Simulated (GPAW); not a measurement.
# Cost against accuracy in the optics of ZrB2

Aim: to see which settings the spectrum of ZrB2 depends on, and what each costs.

Calculated with GPAW 26.7.0; DFT, PBE, plane-wave PAW (GPAW data sets), scalar-relativistic, RPA, optical limit.

Most raw output is cut from this account.

## 1. The structure

Symmetry: P6/mmm, No. 191, hexagonal system. Conventional cell: a = 3.170 Å, b = 3.170 Å, c = 3.533 Å, α = 90.00°, β = 90.00°, γ = 120.00°. Nearest to Zr lie 12 B at 2.54 Å. Nearest to B lie 3 B at 1.83 Å and 6 Zr at 2.54 Å. Farther neighbours are not listed.

## 2. Ground state

The self-consistent density comes first; it also tells whether there is a gap, which decides the occupations and the need for a Drude term.

This step: DFT, PBE, plane-wave PAW (GPAW data sets), scalar-relativistic, ground state (GPAW 26.7.0).

The input, gs.py:

```python
from ase import Atoms
from ase.dft.bandgap import bandgap
from gpaw import GPAW, PW, FermiDirac

atoms = Atoms(['Zr', 'B', 'B'],
              cell=[[3.170000000002, 0.000000000000, 0.000000000000],
                    [-1.585000000001, 2.745300529998, 0.000000000000],
                    [0.000000000000, 0.000000000000, 3.533000000000]],
              scaled_positions=[[0.000000000000, 0.000000000000, 0.000000000000],
                                [0.666666666667, 0.333333333333, 0.500000000000],
                                [0.333333333333, 0.666666666667, 0.500000000000]],
              pbc=[True, True, True])
atoms.calc = GPAW(mode=PW(400), xc='PBE', kpts={'size': (9, 9, 6), 'gamma': True},
                  occupations=FermiDirac(0.05), maxiter=150, txt='gs.txt')
print('energy (eV)', atoms.get_potential_energy())
print('Fermi level (eV)', atoms.calc.get_fermi_level())
print('valence electrons', atoms.calc.get_number_of_electrons())
print('gap (eV)', bandgap(atoms.calc, output=None)[0])
print('direct gap (eV)', bandgap(atoms.calc, direct=True, output=None)[0])
atoms.calc.write('gs.gpw')
```

Command:

```bash
$ OMP_NUM_THREADS=1 python gs.py
```

Run time: 9 s. Hardware: 1 thread of Arm Neoverse V1, shared host; peak memory 0.13 GiB.

Read-outs, printed or worked out from the files:

| Item | Value |
| --- | --- |
| energy | -23.78 eV |
| Fermi energy | 12.00 eV |
| electrons | 18 |

There are states at the Fermi level within the smearing, so the occupations stay smeared and the carriers get a Drude term.

## 3. Bands for the response

The response needs many more empty bands than the density does.

This step: DFT, PBE, plane-wave PAW (GPAW data sets), scalar-relativistic, bands at fixed density (GPAW 26.7.0).

The input, nscf.py:

```python
from ase.dft.bandgap import bandgap
from gpaw import GPAW, FermiDirac

calc = GPAW('gs.gpw').fixed_density(kpts={'size': (18, 18, 18), 'gamma': True}, nbands=33, convergence={'bands': 27},
                                    occupations=FermiDirac(0.05), txt='nscf.txt')
print('gap (eV)', bandgap(calc, output=None)[0])
print('direct gap (eV)', bandgap(calc, direct=True, output=None)[0])
print('top band over the Fermi level (eV)', min(calc.get_eigenvalues(kpt=k)[26] for k in range(len(calc.get_ibz_k_points()))) - calc.get_fermi_level())
calc.write('full.gpw', mode='all')
```

Command:

```bash
$ OMP_NUM_THREADS=1 python nscf.py
```

It took 1.8 min on 1 thread; peak memory 0.3 GiB.

## 4. Dielectric function, RPA

Transitions between filled and empty bands, summed over the zone, give the optical response, so mesh, band count and broadening shape it.

The induced potential is part of this response.

This step: DFT, PBE, plane-wave PAW (GPAW data sets), scalar-relativistic, RPA, optical limit (GPAW 26.7.0).

The input, df.py:

```python
from gpaw.response.df import DielectricFunction

df = DielectricFunction('full.gpw', frequencies={'type': 'nonlinear', 'domega0': 0.03, 'omega2': 8},
                        ecut=80,
                        eta=0.1,
                        nbands=27,
                        rate=0.1,
                        txt='df.txt')
for direction in ['x', 'z']:
    df.get_dielectric_function(xc='RPA', direction=direction, filename=f'df_{direction}.csv')
```

Command:

```bash
$ OMP_NUM_THREADS=1 python df.py
```

Run time: 23 s. Hardware: 1 thread; peak memory 0.32 GiB.

Numbers from this step:

```
main peak of the optical conductivity above 1 eV, first axis : 10.15 eV
```

The Im ε has structure finer than the step of the table below, so its rows give means over 0.5 eV, whole bins alone (the curve runs from 0.305 to 19.9 eV). Peaks (eV: height): E ∥ x 0.78: 38.0, 1.08: 37.1; E ∥ z 0.78: 54.0.

Im ε against photon energy; means over each step:

```
photon energy (eV)  E ∥ x  E ∥ z
               1.0   35.0   36.4
               1.5   24.1   22.7
               2.0   20.9   22.6
               2.5   15.9   17.1
               3.0   12.9   12.5
               3.5   11.8   13.7
               4.0   9.64   11.8
               4.5   8.96   9.85
               5.0   8.37   8.57
               5.5   8.16   8.41
               6.0   7.56   6.80
               6.5   6.97   6.99
               7.0   7.38   8.15
               7.5   7.38   8.51
               8.0   6.83   7.11
               8.5   7.35   8.28
               9.0   7.12   6.49
               9.5   6.39   5.69
              10.0   6.71   5.58
              10.5   5.37   4.48
              11.0   3.80   3.25
              11.5   3.40   2.49
              12.0   3.09   2.35
              12.5   2.46   2.07
              13.0   2.33   1.68
              13.5   1.95   1.59
              14.0   1.72   1.42
              14.5   1.40   1.14
              15.0   1.15   1.01
              15.5   1.09  0.952
              16.0  0.944  0.899
              16.5  0.839  0.641
              17.0  0.760  0.536
              17.5  0.708  0.584
              18.0  0.639  0.549
              18.5  0.550  0.533
              19.0  0.512  0.454
              19.5  0.413  0.426
```

## 5. Broadening, 0.3 eV

The broadening is typed; it stands in for lifetimes and for the finite mesh, and it sets peak heights.

The input, df.py:

```python
from gpaw.response.df import DielectricFunction

df = DielectricFunction('full.gpw', frequencies={'type': 'nonlinear', 'domega0': 0.03, 'omega2': 8},
                        ecut=80,
                        eta=0.3,
                        nbands=27,
                        rate=0.1,
                        txt='df.txt')
for direction in ['x']:
    df.get_dielectric_function(xc='RPA', direction=direction, filename=f'df_{direction}.csv')
```

Command:

```bash
$ OMP_NUM_THREADS=1 python df.py
```

The job ended after 23 s (1 thread; peak memory 0.32 GiB).

This step gave:

* main peak of the optical conductivity above 1 eV, first axis: 10.01 eV

The Im ε has structure finer than the step of the table below, so its rows give means over 1 eV, whole bins alone (the curve runs from 0.305 to 19.9 eV). Peaks (eV: height): base run 0.8: 38.0, 1.1: 37.1.

The runs together. Im ε against photon energy; means over each step:

```
photon energy (eV)  base run  broadening, 0.3 eV
                 1      34.2                29.1
                 2      19.9                18.6
                 3      12.6                12.7
                 4      10.5                10.0
                 5      8.23                8.29
                 6      7.54                7.49
                 7      7.35                7.17
                 8      7.09                6.95
                 9      6.95                6.73
                10      6.40                6.03
                11      3.97                4.11
                12      3.04                3.06
                13      2.26                2.32
                14      1.71                1.76
                15      1.17                1.26
                16     0.960                1.01
                17     0.765               0.812
                18     0.630               0.668
                19     0.509               0.535
```

The conductivity's main peak above 1 eV goes from 10.1 to 10.0 eV, at about the same cost with the bands' step included (this step alone took 23 s, against 23 s). The two runs hold different numbers of directions, so their times don't compare closely.

## 6. Local-field cutoff, 130 eV

The size of the dielectric matrix is changed.

The input, df.py:

```python
from gpaw.response.df import DielectricFunction

df = DielectricFunction('full.gpw', frequencies={'type': 'nonlinear', 'domega0': 0.03, 'omega2': 8},
                        ecut=130,
                        eta=0.1,
                        nbands=27,
                        rate=0.1,
                        txt='df.txt')
for direction in ['z']:
    df.get_dielectric_function(xc='RPA', direction=direction, filename=f'df_{direction}.csv')
```

Command:

```bash
$ OMP_NUM_THREADS=1 python df.py
```

It took 28 s on 1 thread; peak memory 0.52 GiB.

This step gave:

- main peak of the conductivity above 1 eV, E along z: 8.558 eV

The Im ε has structure finer than the step of the table below, so its rows give means over 0.5 eV, whole bins alone (the curve runs from 0.305 to 19.9 eV). Peaks (eV: height): base run 0.78: 54.0; local-field cutoff, 130 eV 0.78: 54.0.

The runs together. The Im ε by photon energy; means over each step:

```
photon energy (eV)  base run  local-field cutoff, 130 eV
               1.0      36.4                        36.4
               1.5      22.7                        22.7
               2.0      22.6                        22.6
               2.5      17.1                        17.1
               3.0      12.5                        12.5
               3.5      13.7                        13.7
               4.0      11.8                        11.8
               4.5      9.85                        9.84
               5.0      8.57                        8.56
               5.5      8.41                        8.40
               6.0      6.80                        6.78
               6.5      6.99                        6.97
               7.0      8.15                        8.11
               7.5      8.51                        8.47
               8.0      7.11                        7.07
               8.5      8.28                        8.23
               9.0      6.49                        6.49
               9.5      5.69                        5.69
              10.0      5.58                        5.62
              10.5      4.48                        4.51
              11.0      3.25                        3.27
              11.5      2.49                        2.49
              12.0      2.35                        2.36
              12.5      2.07                        2.07
              13.0      1.68                        1.68
              13.5      1.59                        1.59
              14.0      1.42                        1.42
              14.5      1.14                        1.14
              15.0      1.01                        1.01
              15.5     0.952                       0.954
              16.0     0.899                       0.901
              16.5     0.641                       0.643
              17.0     0.536                       0.537
              17.5     0.584                       0.584
              18.0     0.549                       0.549
              18.5     0.533                       0.534
              19.0     0.454                       0.454
              19.5     0.426                       0.427
```

## 7. Carrier damping, 0.4 eV

The Drude term's damping is changed.

The input, df.py:

```python
from gpaw.response.df import DielectricFunction

df = DielectricFunction('full.gpw', frequencies={'type': 'nonlinear', 'domega0': 0.03, 'omega2': 8},
                        ecut=80,
                        eta=0.1,
                        nbands=27,
                        rate=0.4,
                        txt='df.txt')
for direction in ['x']:
    df.get_dielectric_function(xc='RPA', direction=direction, filename=f'df_{direction}.csv')
```

Command:

```bash
$ OMP_NUM_THREADS=1 python df.py
```

The job ended after 25 s (1 thread; peak memory 0.32 GiB).

Numbers from this step:

```
main peak of the optical conductivity above 1 eV, first axis : 10.15 eV
```

The runs together. The Im ε by photon energy; read off at these points:

```
photon energy (eV)  base run  carrier damping, 0.4 eV
              0.50      56.7                        -
              0.78      38.0                        -
              1.00      33.9                        -
              1.08      37.0                        -
              1.50      21.5                     24.5
              2.00      20.2                     21.6
              2.17      22.6                     23.7
              2.50      15.8                     16.5
              3.00      12.0                     12.4
              3.50      12.2                     12.4
              4.00      8.99                     9.18
              4.50      9.02                     9.15
              5.00      8.26                     8.36
              5.50      7.58                     7.66
              6.00      7.39                     7.45
              6.50      6.64                     6.68
              7.00      7.26                     7.29
              7.50      7.30                     7.33
              8.00      6.73                     6.75
              8.50      7.55                     7.57
              9.00      7.36                     7.38
              9.50      6.40                     6.41
             10.00      6.78                     6.79
             10.50      5.29                     5.30
             11.00      3.70                     3.71
             11.50      3.50                     3.50
             12.00      3.18                     3.18
             12.50      2.46                     2.46
             13.00      2.41                     2.42
             13.50      1.99                     1.99
             14.00      1.69                     1.70
             14.50      1.36                     1.37
             15.00      1.14                     1.14
             15.50      1.12                     1.12
             16.00     0.942                    0.945
             16.50     0.843                    0.846
             17.00     0.767                    0.769
             17.50     0.685                    0.687
             18.00     0.650                    0.652
             18.50     0.570                    0.572
             19.00     0.513                    0.515
             19.50     0.402                    0.403
```

The conductivity's main peak above 1 eV stays at 10.1 eV, at about the same cost with the bands' step included (this step alone took 25 s, against 23 s). The two runs hold different numbers of directions, so their times don't compare closely.

## 8. The ladder

Missteps, static runs and runs along another axis are left out of this table.

Times include the step that made the bands; memory is that of the last step alone.

Times are for 1 thread of Arm Neoverse V1, shared host. Results by setting:

```
no.                       run  main peak of the optical conductivity above 1 eV, first axis (eV)     time  memory (GiB)
  1  dielectric function, RPA                                                              10.15  2.2 min          0.32
  2        broadening, 0.3 eV                                                              10.01  2.2 min          0.32
  3   carrier damping, 0.4 eV                                                              10.15  2.2 min          0.32
```

## 9. Outcome

```json
{
  "main peak of the optical conductivity above 1 eV, first axis": "10.1 eV"
}
```

What this shows: The conductivity's main peak above 1 eV moves most in “broadening, 0.3 eV” (-1 %). It changes by under 1 % in “carrier damping, 0.4 eV”. The carriers' damping of 0.1 eV is typed, not computed; it shapes the response at the lowest energies. The sum runs over mesh points, so small or evenly spaced maxima can still be ripples of the mesh. In this version of GPAW the matrix elements of the optical limit are incomplete, which can lower ε − 1 by up to a tenth where first-row anions or d states rule, and shift it by more in d metals. GPAW's carrier term has the form −ωp²/(ω + i·rate)², which damps like twice the rate and fails at low energy, so the curves leave the lowest energies out.

[Machine, clock and banner lines and Python warnings are left out of the logs.]

[Logs are printed without paths, hosts, clocks, repeated set-up lines and the standing remarks that a program may print on its own settings, such as how far it seeks lower states.]

[Hosts, paths, dates, database ids (printed as entryN), source tags and the programs' standing remarks are cut or masked in the printed files.]
